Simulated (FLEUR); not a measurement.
# GdOF: parallel and opposed starts, part 3 of 3

Does GdOF prefer parallel or opposed moments?

FLEUR MaX-R8.1; PBE with U = 6 eV on Gd f; all-electron FLAPW, Dirac cores, scalar-relativistic bands.

So far, largest spin moment in the muffin-tin sphere (μB): step 2 (order 1, typed as ferro ++) 7.00; step 3 (run 2 (antiferro +-)) 7.00.

## (6) Spin–orbit coupling, moments along [001]

Level of this step: PBE with U = 6 eV on Gd f; all-electron FLAPW, Dirac cores, scalar-relativistic bands with spin-orbit coupling (FLEUR).

Spin–orbit coupling ties the spins to the lattice and lets orbital moments form.

A new self-consistent run of the start antiferro +-, with the moments along z. Here n_mmp_mat seeds f states of whole m by Hund's three rules.

File inp.xml:

```
<?xml version="1.0" encoding="UTF-8" standalone="no"?>
<fleurInput fleurInputVersion="0.39">
   <comment>
      GdOF
   </comment>
   <calculationSetup>
      <cutoffs Kmax="3.92" Gmax="11.8" GmaxXC="11.8" numbands="182"/>
      <scfLoop itmax="130" minDistance="0.0001" maxIterBroyd="15" imix="Anderson" alpha="0.05" precondParam="0.0" spinf="2.0" sdNocoIR="T"/>
      <coreElectrons ctail="T" frcor="F" kcrel="0" coretail_lmax="0"/>
      <xcFunctional name="pbe" relativisticCorrections="F"/>
      <magnetism jspins="2"/>
      <soc l_soc="T" theta="0.0" phi="0.0" spav="F"/>
      <expertModes spex="0" secvar="F"/>
      <geometryOptimization l_f="F" forcealpha="1.0" forcemix="BFGS" epsdisp="0.00001" epsforce="0.00001"/>
      <ldaU l_linMix="F" mixParam="0.05" spinf="1.0"/>
   </calculationSetup>
   <cell>
      <bzIntegration valenceElectrons="62.0" mode="hist" fermiSmearingEnergy="0.00183747">
         <kPointListSelection listName="default-1"/>
         <xi:include xmlns:xi="http://www.w3.org/2001/XInclude" href="kpts.xml"> </xi:include>
      </bzIntegration>
      <xi:include xmlns:xi="http://www.w3.org/2001/XInclude" href="sym.xml"> </xi:include>
      <bulkLattice scale="1.0">
         <bravaisMatrix>
            <row-1>    3.6478717315880766     2.1060997262013488    12.1315391094746392</row-1>
            <row-2>   -3.6478717315880766     2.1060997262013488    12.1315391094746392</row-2>
            <row-3>    0.0000000000000000    -4.2121994524026976    12.1315391094746392</row-3>
         </bravaisMatrix>
      </bulkLattice>
   </cell>
   <atomSpecies>
      <species name="Gadolinium7.001" element="Gd" atomicNumber="64">
         <mtSphere radius="2.71" gridPoints="895" logIncrement="0.015"/>
         <atomicCutoffs lmax="10" lnonsphr="8"/>
         <electronConfig flipSpins="F">
            <coreConfig>(1s1/2) (2s1/2) (2p1/2) (2p3/2) (3s1/2) (3p1/2) (3p3/2) (4s1/2) (3d3/2) (3d5/2) (4p1/2) (4p3/2) (4d3/2) (4d5/2)</coreConfig>
            <valenceConfig>(5s1/2) (5p1/2) (5p3/2) (6s1/2) (4f5/2) (4f7/2) (5d3/2) (5d5/2)</valenceConfig>
            <stateOccupation state="(4f5/2)" spinUp="2.5005" spinDown="0.4995"/>
            <stateOccupation state="(4f7/2)" spinUp="4.0" spinDown="0.0"/>
            <stateOccupation state="(5d3/2)" spinUp="0.4" spinDown="0.0"/>
            <stateOccupation state="(5d5/2)" spinUp="0.6" spinDown="0.0"/>
         </electronConfig>
         <energyParameters s="6" p="6" d="5" f="4"/>
         <ldaU l="3" U="6.0" J="0.0" l_amf="F"/>
         <lo type="SCLO" l="0" n="5" eDeriv="0"/>
         <lo type="SCLO" l="1" n="5" eDeriv="0"/>
      </species>
      <species name="Gadolinium-7.001" element="Gd" atomicNumber="64">
         <mtSphere radius="2.71" gridPoints="895" logIncrement="0.015"/>
         <atomicCutoffs lmax="10" lnonsphr="8"/>
         <electronConfig flipSpins="F">
            <coreConfig>(1s1/2) (2s1/2) (2p1/2) (2p3/2) (3s1/2) (3p1/2) (3p3/2) (4s1/2) (3d3/2) (3d5/2) (4p1/2) (4p3/2) (4d3/2) (4d5/2)</coreConfig>
            <valenceConfig>(5s1/2) (5p1/2) (5p3/2) (6s1/2) (4f5/2) (4f7/2) (5d3/2) (5d5/2)</valenceConfig>
            <stateOccupation state="(4f5/2)" spinUp="0.4995" spinDown="2.5005"/>
            <stateOccupation state="(4f7/2)" spinUp="0.0" spinDown="4.0"/>
            <stateOccupation state="(5d3/2)" spinUp="0.0" spinDown="0.4"/>
            <stateOccupation state="(5d5/2)" spinUp="0.0" spinDown="0.6"/>
         </electronConfig>
         <energyParameters s="6" p="6" d="5" f="4"/>
         <ldaU l="3" U="6.0" J="0.0" l_amf="F"/>
         <lo type="SCLO" l="0" n="5" eDeriv="0"/>
         <lo type="SCLO" l="1" n="5" eDeriv="0"/>
      </species>
      <species name="Oxygen (O)" element="O" atomicNumber="8">
         <mtSphere radius="1.53" gridPoints="507" logIncrement="0.021"/>
         <atomicCutoffs lmax="6" lnonsphr="4"/>
         <electronConfig flipSpins="F">
            <coreConfig>(1s1/2)</coreConfig>
            <valenceConfig>(2s1/2) (2p1/2) (2p3/2)</valenceConfig>
            <stateOccupation state="(2p1/2)" spinUp="0.666667" spinDown="0.666667"/>
            <stateOccupation state="(2p3/2)" spinUp="1.333333" spinDown="1.333333"/>
         </electronConfig>
         <energyParameters s="2" p="2" d="3" f="4"/>
      </species>
      <species name="Fluorine (F)" element="F" atomicNumber="9">
         <mtSphere radius="1.84" gridPoints="609" logIncrement="0.018"/>
         <atomicCutoffs lmax="8" lnonsphr="6"/>
         <electronConfig flipSpins="F">
            <coreConfig>(1s1/2)</coreConfig>
            <valenceConfig>(2s1/2) (2p1/2) (2p3/2)</valenceConfig>
            <stateOccupation state="(2p1/2)" spinUp="0.833333" spinDown="0.833333"/>
            <stateOccupation state="(2p3/2)" spinUp="1.666667" spinDown="1.666667"/>
         </electronConfig>
         <energyParameters s="2" p="2" d="3" f="4"/>
      </species>
   </atomSpecies>
   <atomGroups>
      <atomGroup species="Gadolinium7.001">
         <relPos label="                   1">.2415341300 .2415341300 .2415341300</relPos>
         <force calculate="T" relaxXYZ="TTT"/>
      </atomGroup>
      <atomGroup species="Gadolinium-7.001">
         <relPos label="                   2">-.2415341300 -.2415341300 -.2415341300</relPos>
         <force calculate="T" relaxXYZ="TTT"/>
      </atomGroup>
      <atomGroup species="Oxygen (O)">
         <relPos label="                   3">.1218324600 .1218324600 .1218324600</relPos>
         <force calculate="T" relaxXYZ="TTT"/>
      </atomGroup>
      <atomGroup species="Oxygen (O)">
         <relPos label="                   4">-.1218324600 -.1218324600 -.1218324600</relPos>
         <force calculate="T" relaxXYZ="TTT"/>
      </atomGroup>
      <atomGroup species="Fluorine (F)">
         <relPos label="                   5">.3699505700 .3699505700 .3699505700</relPos>
         <force calculate="T" relaxXYZ="TTT"/>
      </atomGroup>
      <atomGroup species="Fluorine (F)">
         <relPos label="                   6">-.3699505700 -.3699505700 -.3699505700</relPos>
         <force calculate="T" relaxXYZ="TTT"/>
      </atomGroup>
   </atomGroups>
   <output dos="F" band="F" slice="F">
      <bandDOS minEnergy="-.5*Htr" maxEnergy="0.5*Htr" sigma="0.015" storeEVData="T"/>
      <plotting iplot="0" polar="F">
         <plot TwoD="T" vec1="  1.0  0.0  0.0" vec2="  0.0  1.0  0.0" vec3="  0.0  0.0  1.0" zero="  0.0  0.0  0.0" file="plot"/>
      </plotting>
      <moessbauerParams electricFieldGradient="F" isomerShift="F" coreHyperfine="F" valenceHyperfine="F"/>
   </output>
</fleurInput>
```

File crystal.txt:

```
GdOF
&input film=F cartesian=F /
1.93037058868  1.11449997901  6.41973403000
-1.93037058868  1.11449997901  6.41973403000
0.00000000000  -2.22899995802  6.41973403000
1.8897261246
1.0 1.0 1.0

6
64 0.24153413000  0.24153413000  0.24153413000 : 7.001
64 0.75846587000  0.75846587000  0.75846587000 : -7.001
8 0.12183246000  0.12183246000  0.12183246000
8 0.87816754000  0.87816754000  0.87816754000
9 0.36995057000  0.36995057000  0.36995057000
9 0.63004943000  0.63004943000  0.63004943000

&soc 0.0000000 0.0000000 /
&kpt div1=6 div2=6 div3=6 gamma=T /
```

The run is started by

```bash
$ OMP_NUM_THREADS=1 inpgen -f crystal.txt > inpgen.log  # inp.xml is then edited as shown
$ OMP_NUM_THREADS=1 mpirun -n 4 fleur_MPI > fleur.log
```

The program printed:

```text
[banner, memory and clock lines left out]
Welcome to FLEUR        (www.flapw.de)
      MaX-Release 8.1          (www.max-centre.eu)

 ========== k-point set info ==========
 Selected k-point list: default-1
 k-point list type: mesh
 6 x 6 x 6
 Number of k points: 76

 [... set-up left out ...]
 Iteration:     1   Distance:      24.42734663 me/bohr^3
 Iteration:     2   Distance:      23.43680258 me/bohr^3
 Iteration:     3   Distance:      16.40268636 me/bohr^3
 Iteration:     4   Distance:      13.18937754 me/bohr^3
 Iteration:     5   Distance:       4.83763007 me/bohr^3
 Iteration:     6   Distance:       0.85785816 me/bohr^3
 Iteration:     7   Distance:       1.02427297 me/bohr^3
 Iteration:     8   Distance:       0.46402828 me/bohr^3
 Iteration:     9   Distance:       0.38030995 me/bohr^3
 Iteration:    10   Distance:       0.05322672 me/bohr^3
 Iteration:    11   Distance:       0.03308426 me/bohr^3
 Iteration:    12   Distance:       0.01442553 me/bohr^3
 Iteration:    13   Distance:       0.00970308 me/bohr^3
 Iteration:    14   Distance:       0.00343013 me/bohr^3
 Iteration:    15   Distance:       0.00197629 me/bohr^3
 Iteration:    16   Distance:       0.00178525 me/bohr^3
 Iteration:    17   Distance:       0.00114206 me/bohr^3
 Iteration:    18   Distance:       0.00039526 me/bohr^3
 Iteration:    19   Distance:       0.00028228 me/bohr^3
 Iteration:    20   Distance:       0.00004520 me/bohr^3

 ********************************************************************
 Run finished successfully
 Stop message:
   all done
 ********************************************************************

--- out.xml (last complete iteration) ---
<iteration numberForCurrentRun="   20" overallNumber="   20">
         [... left out ...]
         <bandgap value="4.8451736581" units="eV"/>
         <sumValenceSingleParticleEnergies value="-10.0807928665" units="Htr"/>
         <FermiEnergy value="0.2319254149" units="Htr"/>
         [... left out ...]
         <magneticMomentsInMTSpheres units="muBohr">
            <globalMagMoment atomType="1" vec="0.00000   0.00000   6.99145"/>
            <globalMagMoment atomType="2" vec="0.00000   0.00000  -6.99145"/>
            <globalMagMoment atomType="3" vec="0.00000   0.00000   0.01485"/>
            <globalMagMoment atomType="4" vec="0.00000   0.00000  -0.01485"/>
            <globalMagMoment atomType="5" vec="0.00000   0.00000   0.00298"/>
            <globalMagMoment atomType="6" vec="0.00000   0.00000  -0.00298"/>
         </magneticMomentsInMTSpheres>
         <orbitalMomentsInMTSpheres units="muBohr">
            <globalMagMoment atomType="1" vec="0.00000   0.00000   0.00343"/>
            <globalMagMoment atomType="2" vec="0.00000   0.00000  -0.00343"/>
            <globalMagMoment atomType="3" vec="0.00000   0.00000   0.00019"/>
            <globalMagMoment atomType="4" vec="0.00000   0.00000  -0.00019"/>
            <globalMagMoment atomType="5" vec="0.00000   0.00000  -0.00004"/>
            <globalMagMoment atomType="6" vec="0.00000   0.00000   0.00004"/>
         </orbitalMomentsInMTSpheres>
         [... left out ...]
         <totalEnergy value="   -22911.9253313829" units="Htr">
            <sumOfEigenvalues value="   -14054.8724322438">
               <coreElectrons value="-14044.7916393774"/>
               <valenceElectrons value="-10.0807928665"/>
            </sumOfEigenvalues>
         [... left out ...]
            <freeEnergy value="-22911.9253313829"/>
            <extrapolationTo0K value="-22911.9253313829"/>
         </totalEnergy>
         [... left out ...]
         <ldaUDensityMatrixConvergence>
            <distance spin="1" distance="0.000001"/>
            <distance spin="2" distance="0.000001"/>
         </ldaUDensityMatrixConvergence>
         <densityConvergence units="me/bohr^3">
            <chargeDensity spin="1" distance="0.0000303716"/>
            <chargeDensity spin="2" distance="0.0000303732"/>
            <overallChargeDensity distance="0.0000452018"/>
            <spinDensity distance="0.0000405800"/>
         </densityConvergence>
      </iteration>
```

It took 12 min on 4 MPI ranks of Arm Neoverse V1, shared host; peak memory 1.1 GiB.

Spin moment in the muffin-tin sphere by atom:

```
atom  spin moment in the muffin-tin sphere (μB)
 Gd1                                       6.99
 Gd2                                      -6.99
  O3                                       0.01
  O4                                      -0.01
  F5                                       0.00
  F6                                       0.00
```

This step gave:

```yaml
free_energy: -623465.2498 eV
program_s_band_gap_on_this_mesh_in_a_metal_only_a_level_spacing: 4.845 eV
magnetization: 0 μB
final_state: antiferromagnetic
orbital_moment_along_the_spin: 0 μB
```

Orbital moment in the sphere, along the spin axis by atom:

```
atom  orbital moment in the sphere, along the spin axis (μB)
 Gd1                                                  0.0034
 Gd2                                                 -0.0034
  O3                                                  0.0002
  O4                                                 -0.0002
  F5                                                  0.0000
  F6                                                  0.0000
```

## (7) Outcome

- lowest state found: antiferromagnetic (typed antiferro +-)
- largest site spin moment: 7.00 μB
- next finished state: ferromagnetic, 1.04 meV a seeded atom higher
- orbital moment on the atom of largest spin, along its spin (spin–orbit run): 0.00343 μB
- spin plus orbital moment: Gd 6.99 μB

What this shows: The lowest state found is antiferromagnetic, reached from the start antiferro +-, with moments up to 7.00 μB. The two lowest states lie so close that the mesh, the functional or spin–orbit coupling could swap them. The shell is near half filling, where Hund's rules give no orbital moment. This is the lowest of 2 finished starts, no proof of the ground state. The f shell is half filled, so the spin-only picture is fair.

[Logs and program files are shortened in this print: banners, set-up blocks, solver, clock and traceback lines can be left out without a mark of their own.]

[Logs are printed without paths, hosts, clocks, repeated set-up lines and the standing remarks that a program may print on its own settings, such as how far it seeks lower states.]

[Hosts, paths, dates, database ids (printed as entryN), source tags and the programs' standing remarks are cut or masked in the printed files.]

[Where a cell is said to come from a database of computed structures, the database is the Materials Project.]
